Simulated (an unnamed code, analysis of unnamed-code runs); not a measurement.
# The vacancy V_Al in SrAl2S4 (Cccm) at charge −1, part 2 of 2

Aim: the structure, spin and electronic states of V_Al in SrAl2S4 (Cccm) with charge −1. The model is a cell of 56 host atoms with 1 Al taken out.

unnamed code; plane-wave PAW DFT, PBEsol; relaxation and single points of a defect supercell at fixed charge in a uniform background.

So far: Set-up; Relaxation, PBEsol.

### Step 3. Single point

Level of this step: plane-wave PAW DFT, PBEsol; single point of a charged defect supercell on the structure relaxed with PBEsol (unnamed code).

This run also reports how far each state near the gap is spread, and the spin density at the nuclei.

File qm1_M2.point/input.yaml:

```yaml
crystal:
  checkpoint: "../qm1_M2.relax_smeared.run"
  host: checkpoint
total_charge: -1
basis:
  ecutwfc: 420
  xc_grid: 2
hamiltonian:
  xc: pbesol
kpoints:
  mp_grid: { grid: [1, 1, 1] }
magnetization:
  spin_polarized: true
  initial_magnetization: 2
  spin_locking: { lock_magnetization: hard }
scf:
  occupations: { method: fermi_dirac, width: 0.01 }
  max_iter: 60
output:
  forces: true
  eigenvalues: true
  charged_corrections:
    epsilon: [5.15, 4.65, 4.64]
    static_epsilon: [9.32, 8.46, 7.92]
    defect_position: [0.619155, 0.380845, 0.62021]
  eigenstates: { localisation: true }
  populations: true
  efg: {}
  band_densities: [{ bands: [v1, v1] }, { bands: [c1, c1] }]
  write_density: true
  write_potential: true
  volumetric_format: npy
  elf: true
checkpoint:
  read: "../qm1_M2.relax_smeared.run"
  write: "../qm1_M2.point.run"
  compress: false
  write_wavefunctions: false
  write_every: 100000
```

The run is started by

```
dft run input.yaml --threads 4 --pin off --max-ram 7536MiB --backend cpu --events-out ev --progress --plain --runs-dir out
```

Numbers of over 12 decimals in the logs are rounded to 6 here.

What it wrote:

```text
[...]
crystal.checkpoint: the structure is that of <dir>, a `relax` run, at its step 5: its result, under pbesol at a charge of -1 e; 55 atoms read, 0 with a starting moment; crystal.structure_sha256 for this input is
Sr: output.efg is read without spin–orbit coupling, which moves field gradients at and beside such atoms by some per cent and up to a factor of two; PAW files take it under magnetization.noncollinear and magnetization.spin_orbit
[...]
Crystal: 55 atoms, lattice volume = 1277.713 Å³
Basis set: ecut = 420 eV, 24919 PW (Γ), exchange–correlation on 200×162×160 points (8 copies of the dense FFT grid, shifted against one another)
Bands: 215, of which v1, the nominal top of the filled ones, is band 159 counted from 1 (158 counted from 0)
Symmetry: 1 space group operations
[...]
k-points: 1
[...]
Stability of the state it starts from, as read at its close in the collinear treatment: not read negative (Ritz values of 1 − χ₀K, real part plus size of imaginary part, from 1.0 to 1.1, by its mixing steps under no symmetry); [...]
Starting moments: Σ|m| = 2 μB on 55 of 55 sites; this step starts from the density that it was given
[...]
SCF iter   1: F=—  HF=-64193.620142 eV  |F-HF|=—  |Δ(HF+E_count)|=         —  Δρ=1.54e-7 (↑1.39e-7 ↓1.54e-7)  dr2=2.04e-9  dr2_m=1.58e-11  M=2.000 μB ∫|m|=2.145 μB  β_m=0.30  ethr=2.02e-12  ⟨swp⟩=6.0  Hψ=1076  notcnv=0
[...]
SCF iter   2: F=-64193.620142 eV  HF=-64193.620142 eV  |F-HF|=1.54e-9  |Δ(HF+E_count)|=  6.91e-10  Δρ=1.04e-7 (↑1.03e-7 ↓1.04e-7)  dr2=1.02e-9  dr2_m=3.71e-12  M=2.000 μB ∫|m|=2.145 μB  ethr=1.00e-12  ⟨swp⟩=6.0  Hψ=1896  notcnv=0
SCF 1 converged in 2 iterations: F = -64193.620142 eV  dr2 = 1.02e-9
[...]
SCF converged after 2 iterations
[...]
Magnetization: 2.0000 μB (160.0000 up, 158.0000 down)
Absolute magnetization: 2.1420 μB (∫|ρ↑−ρ↓|, with the PAW one-centre terms)
[...]
Per-site moments (μB) at R_I (Å): [(0.000793038, 1.265913), (0.000906627, 1.248337), (0.00303865, 1.249286), [... 52 left out ...]
Free energy (F): -64193.620142 eV
[...]
Internal energy: -64193.620142 eV  (E = F + TS)
E sigma→0 (E₀):  -64193.620142 eV
Entropy (-TS):   -0.000000 eV (-0.000 meV/atom)
Fermi energy:    4.932505 (↑ 6.344221, ↓ 4.932505) eV
[...]
--- Forces (eV/Å), atoms counted from 1 ---
  atom   1  Sr     0.00101119    -0.00012187     0.00112559
  atom   2  Sr    -0.00081812     0.00043216     0.00053807
  [... 1 atom left out ...]
  atom   4  Sr     0.00001838    -0.00211636    -0.00138820
  [... 3 atoms left out ...]
  atom   8  Sr    -0.00093447    -0.00147976    -0.00093166
  [... 4 atoms left out ...]
  atom  13  Al    -0.00340757    -0.00395592     0.00111163
  atom  14  Al     0.00170096    -0.00157324     0.00007546
  [... 10 atoms left out ...]
  atom  25  S      0.00060845    -0.00046919     0.00106392
  [... 1 atom left out ...]
  atom  27  S     -0.00006712     0.00111332     0.00035544
  [... 2 atoms left out ...]
  atom  30  S      0.00394966     0.00107685    -0.00104439
  [... 16 atoms left out ...]
  atom  47  S     -0.00147546     0.00071936     0.00031497
  [... 3 atoms left out ...]
  atom  51  S     -0.00035014    -0.00054680     0.00027144
  [... 1 atom left out ...]
  atom  53  S     -0.00179550     0.00184288    -0.00033716
  [... 2 atoms left out ...]
  max |Σ_I F_I| component: 2.68e-5 eV/Å
--- PAW observables at the nuclei: V_zz in 10²¹ V/m², potentials from the cell's mean, atoms counted from 1 ---
  [... 6 lines on atoms farther from the defect left out ...]
  atom   4  Sr V_zz =    +3.280966   η = 0.4694   by run symmetry: allowed
            electrostatic potential = -5506.105756 V   contact ρ = 400380.502919 e/Å³   contact ρ_s (e/Å³): all electrons -0.088857, valence -0.088482
  [... 6 lines on atoms farther from the defect left out ...]
  atom   8  Sr V_zz =    +3.279128   η = 0.4679   by run symmetry: allowed
[...]
atom  13  Al V_zz =    +2.035210   η = 0.1387   by run symmetry: allowed
[...]
atom  14  Al V_zz =    +1.629255   η = 0.5081   by run symmetry: allowed
[...]
atom  25  S  V_zz =    -4.768197   η = 0.8076   by run symmetry: allowed
[...]
atom  27  S  V_zz =    +9.620589   η = 0.6484   by run symmetry: allowed
[...]
atom  30  S  V_zz =   +11.213815   η = 0.4142   by run symmetry: allowed
[...]
atom  47  S  V_zz =   +10.008539   η = 0.5339   by run symmetry: allowed
[...]
atom  51  S  V_zz =    -5.151815   η = 0.6250   by run symmetry: allowed
[...]
atom  53  S  V_zz =    +9.984517   η = 0.5350   by run symmetry: allowed
[...]
F Makov-Payne    = n/a  (the rows are of the electrons' constant alone; dft place-levels tells what screens the charge)
[...]
--- Band table (eV) ---
[...]
--- Löwdin populations: 55 sites ---
  site symbol       q [e]    m [muB]
     0     Sr      8.3143     0.0002
     1     Sr      8.3187    -0.0005
  [... 1 atom left out ...]
     3     Sr      8.3316    -0.0018
  [... 3 atoms left out ...]
     7     Sr      8.3316    -0.0018
  [... 4 atoms left out ...]
    12     Al      2.5030    -0.0208
    13     Al      2.5020    -0.0210
  [... 10 atoms left out ...]
    24      S      6.5730     0.0043
  [... 1 atom left out ...]
    26      S      6.6155     0.4075
  [... 2 atoms left out ...]
    29      S      6.5702     0.4701
  [... 16 atoms left out ...]
    46      S      6.5876     0.4521
  [... 3 atoms left out ...]
    50      S      6.5693     0.0032
  [... 1 atom left out ...]
    52      S      6.5882     0.4512
  [... 2 atoms left out ...]
  spilling = 0.012482 (of n_electrons = 318.000000)
--- Band densities, each state counted as filled ---
  window                                       electrons  max residual (eV)  cut levels
  bands: [v1, v1]                    1.000000 + 1.000000             4.0e-6           0
  bands: [c1, c1]                    1.000000 + 1.000000             4.4e-6           0
```

It took 18 s on 4 threads of Arm Neoverse V1, shared host; peak memory 1.9 GiB.

States next to the filling edge at the first k-point, on the run's own zero (eigenstates.tsv). The participation number counts the atoms that a state is spread over, of 55; bands count from 0.

| spin | band | energy (eV) | occupation | participation | largest share on | share |
| --- | --- | --- | --- | --- | --- | --- |
| down | 152 | 4.125 | 1.00 | 19.3 | S45 | 0.07 |
| down | 153 | 4.165 | 1.00 | 20.0 | S37 | 0.07 |
| down | 154 | 4.183 | 1.00 | 10.2 | S30 | 0.26 |
| down | 155 | 4.244 | 1.00 | 14.1 | S53 | 0.12 |
| down | 156 | 4.258 | 1.00 | 16.5 | S27 | 0.15 |
| down | 157 | 4.766 | 1.00 | 7.8 | S53 | 0.19 |
| down | 158 | 5.102 | 0.00 | 3.5 | S47 | 0.38 |
| down | 159 | 5.113 | 0.00 | 3.7 | S30 | 0.38 |
| down | 160 | 8.120 | 0.00 | 38.6 | Sr1 | 0.05 |
| down | 161 | 8.215 | 0.00 | 52.2 | Sr1 | 0.03 |
| down | 162 | 8.249 | 0.00 | 47.0 | Sr5 | 0.04 |
| up | 154 | 4.120 | 1.00 | 19.0 | S45 | 0.07 |
| up | 155 | 4.163 | 1.00 | 19.5 | S36 | 0.07 |
| up | 156 | 4.180 | 1.00 | 24.1 | S27 | 0.10 |
| up | 157 | 4.397 | 1.00 | 11.7 | S30 | 0.15 |
| up | 158 | 4.544 | 1.00 | 5.3 | S53 | 0.30 |
| up | 159 | 4.574 | 1.00 | 5.6 | S27 | 0.31 |
| up | 160 | 8.114 | 0.00 | 38.8 | Sr1 | 0.05 |
| up | 161 | 8.202 | 0.00 | 52.7 | Sr1 | 0.03 |
| up | 162 | 8.241 | 0.00 | 47.0 | Sr5 | 0.04 |
| up | 163 | 8.421 | 0.00 | 27.6 | Al21 | 0.05 |
| up | 164 | 8.608 | 0.00 | 30.5 | S40 | 0.05 |

Under PBEsol at the zone centre alone, the highest filled state is spin down, spread over 8 of 55 atoms, and the lowest empty one, 0.34 eV above it, is spin down, spread over 3 of 55 atoms.

Löwdin populations of the atoms near the centre, and their excess over far atoms of the same element, which can also hold differences between inequivalent host sites (the log counts sites from 0):

| atom | distance from the centre (Å) | electrons | excess |
| --- | --- | --- | --- |
| S30 | 2.21 | 6.570 | 0.000 |
| S53 | 2.30 | 6.588 | 0.018 |
| S47 | 2.31 | 6.588 | 0.018 |
| S27 | 2.42 | 6.616 | 0.045 |
| Al13 | 2.93 | 2.503 | 0.039 |
| Al14 | 3.00 | 2.502 | 0.038 |
| Sr8 | 3.60 | 8.332 | 0.017 |
| Sr4 | 3.61 | 8.332 | 0.017 |

The largest moments in the atoms' spheres: S30 0.26, S47 0.24, S53 0.24, S27 0.22, S26 0.02, S55 0.02 μB.

Isotropic hyperfine couplings from the contact spin densities (Fermi contact term with core polarisation, no dipolar part), the largest:

| atom | isotope | distance from the centre (Å) | contact spin density (e/Å³) | A (MHz) |
| --- | --- | --- | --- | --- |
| Al13 | 27Al | 2.93 | -0.147 | -12.7 |
| Al14 | 27Al | 3.00 | -0.146 | -12.6 |
| Al15 | 27Al | 5.41 | 0.106 | 9.2 |
| S30 | 33S | 2.21 | 0.316 | 8.1 |
| S26 | 33S | 5.47 | 0.289 | 7.3 |
| Al17 | 27Al | 5.20 | 0.0688 | 5.9 |
| S47 | 33S | 2.31 | 0.233 | 5.9 |
| S53 | 33S | 2.30 | 0.233 | 5.9 |
| Al18 | 27Al | 5.20 | 0.0685 | 5.9 |
| S41 | 33S | 5.64 | 0.180 | 4.6 |

Spin density in the ab plane at fractional z = 0.620, through the centre, with atoms of Sr and Al and S within 0.45 Å of it.

Values in units of 1e-2 e/Å³, 13 rows by 16 columns, each cell a mean:
```
0.0 0.0 0.0 0.0 0.0 0.0 0.0 0.0 0.0 0.0 0.0 0.0 0.0 0.0 0.1 0.1
0.0 0.0 0.0 0.0 0.0 0.0 0.0 0.0 0.0 0.0 0.0 0.0 0.0 0.0 0.0 0.0
0.0 0.0 0.0 0.0 0.0 0.0 0.0 0.1 0.1 0.0 0.0 0.0 0.0 0.0 0.0 0.0
0.0 0.0 0.0 0.0 0.1 0.0 0.0 0.0 0.7 1.2 0.2 0.1 0.2 0.1 0.0 0.0
0.0 0.0 0.0 0.0 0.1 0.0 0.0 0.1 0.8 3.7 2.7 0.2 0.6 0.4 0.0 0.0
0.0 0.0 0.0 0.0 0.0 0.0 0.0 0.0 2.2 7.5 2.4 0.6 0.0 0.3 0.0 0.0
0.0 0.0 0.0 0.0 0.0 0.0 0.0 0.0 0.2 4.3 4.8 0.1 0.0 0.0 0.0 0.0
0.0 0.0 0.0 0.0 0.0 0.0 0.0 0.0 0.2 0.1 0.7 0.4 0.0 0.0 0.0 0.0
0.0 0.0 0.0 0.0 0.0 0.0 0.0 0.0 0.1 0.2 0.0 0.8 0.4 0.0 0.0 0.0
0.0 0.0 0.0 0.0 0.0 0.0 0.0 0.0 0.0 0.0 0.1 3.4 6.1 0.1 0.0 0.0
0.2 0.1 0.0 0.0 0.0 0.0 0.0 0.0 0.0 0.0 0.0 1.4 6.9 2.2 1.6 0.0
0.4 0.9 0.0 0.0 0.0 0.0 0.0 0.0 0.0 0.0 0.1 0.0 0.3 5.8 7.6 0.7
0.0 0.5 0.1 0.1 0.0 0.0 0.0 0.0 0.0 0.0 0.0 0.0 0.0 0.6 2.4 0.9
```
Columns run along a (14.7 Å), rows up along b (12.0 Å). Atoms in or near the plane, at fractional coordinates: Sr at (0.38, 0.87), Sr at (0.86, 0.37), Al at (0.11, 0.89), Al at (0.13, 0.37), Al at (0.63, 0.87), S at (0.32, 0.68), S at (0.84, 0.16), S at (0.34, 0.16), S at (0.84, 0.66), S at (0.08, 0.09), S at (0.08, 0.58), S at (0.59, 0.08).

ELF in the ab plane at fractional z = 0.620, through the centre, with atoms of Sr and Al and S within 0.45 Å of it. It is the smooth field of the valence electrons, not physical close to the nuclei.

Values, 13 rows by 16 columns, each cell a mean:
```
0.17 0.38 0.72 0.47 0.30 0.73 0.37 0.05 0.16 0.41 0.79 0.63 0.13 0.03 0.06 0.06
0.16 0.10 0.14 0.31 0.18 0.67 0.52 0.32 0.17 0.15 0.13 0.29 0.07 0.01 0.00 0.02
0.05 0.12 0.31 0.82 0.66 0.41 0.71 0.58 0.06 0.15 0.14 0.70 0.55 0.20 0.01 0.03
0.50 0.25 0.14 0.70 0.63 0.74 0.28 0.16 0.40 0.29 0.13 0.68 0.82 0.76 0.24 0.23
0.81 0.86 0.50 0.28 0.73 0.75 0.68 0.18 0.82 0.84 0.47 0.28 0.76 0.78 0.67 0.20
0.51 0.75 0.81 0.41 0.31 0.75 0.65 0.10 0.53 0.81 0.84 0.37 0.33 0.77 0.73 0.13
0.18 0.68 0.85 0.68 0.11 0.12 0.13 0.02 0.08 0.54 0.84 0.57 0.25 0.40 0.21 0.06
0.19 0.16 0.44 0.42 0.08 0.00 0.01 0.02 0.03 0.05 0.22 0.23 0.40 0.68 0.58 0.09
0.11 0.19 0.06 0.43 0.24 0.04 0.00 0.01 0.02 0.03 0.04 0.24 0.27 0.59 0.66 0.40
0.11 0.09 0.20 0.79 0.81 0.56 0.09 0.10 0.14 0.04 0.07 0.61 0.83 0.54 0.44 0.29
0.74 0.66 0.20 0.47 0.77 0.76 0.50 0.23 0.76 0.62 0.18 0.45 0.76 0.67 0.51 0.16
0.70 0.80 0.78 0.24 0.64 0.87 0.77 0.16 0.70 0.82 0.77 0.23 0.64 0.81 0.76 0.19
0.39 0.81 0.82 0.56 0.10 0.39 0.47 0.09 0.31 0.75 0.79 0.62 0.14 0.52 0.54 0.14
```
Columns run along a (14.7 Å), rows up along b (12.0 Å). Atoms in or near the plane, at fractional coordinates: Sr at (0.38, 0.87), Sr at (0.86, 0.37), Al at (0.11, 0.89), Al at (0.13, 0.37), Al at (0.63, 0.87), S at (0.32, 0.68), S at (0.84, 0.16), S at (0.34, 0.16), S at (0.84, 0.66), S at (0.08, 0.09), S at (0.08, 0.58), S at (0.59, 0.08).

Valence density in the ab plane at fractional z = 0.620, through the centre, with atoms of Sr and Al and S within 0.45 Å of it. It is the smooth field of the valence electrons, not physical close to the nuclei.

Ten even steps from '0' (0.0 e/Å³) to '9' (2.5 e/Å³), each cell a mean:
```
00001111100012210000000011221000000000000
00000010000026874100000000110000000000000
00000000000016989610000000000000000000000
00000000000002698951000000000000000000000
00000001111100147852000000000110000000000
00000000123321001221000000001122110000000
00000000124433200000000000000124432000000
01110000012423420000011110000013443200000
01332100000234421000012332100001344320000
01344320000012221000002344310000123321000
00134432000000000000000234421000001110000
00013332100000000000000012321000000000000
00001221100000000000000000111000133100000
00000011000000000000000000000000279841000
00000000000000000000000000000000159796200
00000000000000000000000000000000016999510
00000000111000000000000000000000001367520
00000000122210000000000000000012211011110
00000000013432100000000000000013443100000
01110000002443310000001100000013433310000
01333100000234431000012332100001344421000
01344320000012321000002344310000123321000
00134432000000110000001244431000000110000
00113332100000000000000123431000000000000
```
Columns run along a (14.7 Å), rows up along b (12.0 Å). Atoms in or near the plane, at fractional coordinates: Sr at (0.38, 0.87), Sr at (0.86, 0.37), Al at (0.11, 0.89), Al at (0.13, 0.37), Al at (0.63, 0.87), S at (0.32, 0.68), S at (0.84, 0.16), S at (0.34, 0.16), S at (0.84, 0.66), S at (0.08, 0.09), S at (0.08, 0.58), S at (0.59, 0.08).

From the caveats of place-levels on the PBEsol run of this state at the zone centre alone, each cut to its opening words:

- charge −1 (2 μB): its only k-point is the zone centre, where a defect's energies can be off by tenths of an eV or more
- charge −1 (2 μB): its displacements don't fall off away from the defect: farther atoms stand 0.023 Å off the host's places

### Step 4. Outcome

```yaml
charge: −1
total_moment: 2.00 μB, locked in the input
energy_gained_in_the_first_finished_relaxation_of_this_state_as_set_up: 0.98 eV, from the randomly displaced start
largest_displacement_from_the_ideal_sites: 0.16 Å
atoms_nearest_to_the_centre: S 2.21, S 2.30, S 2.31, S 2.42, Al 2.93, Al 3.00 Å
correction_by_place_levels_image_charge_and_alignment_pbesol: 0.38 eV
highest_filled_state_at_the_first_k_point: spin down, spread over 8 of 55 atoms
lowest_empty_state_at_the_first_k_point: 0.34 eV above it, spin down, spread over 3 of 55 atoms
largest_contact_hyperfine_coupling: -12.7 MHz (27Al, Al13)
```

In words: At charge −1 the cell relaxes by 0.98 eV from its start (a figure that depends in part on that start) in its first finished relaxation; after the last one (PBEsol) atoms stand up to 0.16 Å from the ideal sites; at the first k-point the highest filled state is spread over 8 of 55 atoms and the lowest empty one lies 0.34 eV above it. place-levels (PBEsol) holds charge −1 at 2 μB (lowest) and 0 μB (0.24 eV over the lowest), and puts (0/−1) at 1.56 eV above the valence top, with a gap of 3.80 eV. The energy fell by 0.981 eV from the randomly displaced start; against the sites as typed, Sr8 ends farthest off, by 0.16 Å, once the mean shift is taken out. Against a neutral run at the same places, place-levels reads the difference in charge as narrow (0.56 Å where it is widest against the cell, wide from 1.60 Å); the carrier so read can be that of either run. Limits: sampling at the zone centre alone can move energies of charged and open-shell states by tenths of an eV or more in cells of this size; PBEsol makes the gap too small and tends to spread out bound carriers.

[Logs are printed without paths, hosts, clocks, repeated set-up lines and the standing remarks that a program may print on its own settings, such as how far it seeks lower states.]

[Hosts, paths, dates, database ids (printed as entryN), source tags and the programs' standing remarks are cut or masked in the printed files.]

[A defect's name tells the site on which it was built; relaxed atoms can leave that site.]

[For some hosts the program warned that the k-mesh of the response run may be too coarse for force constants and the static dielectric constant; such warnings are not shown here.]
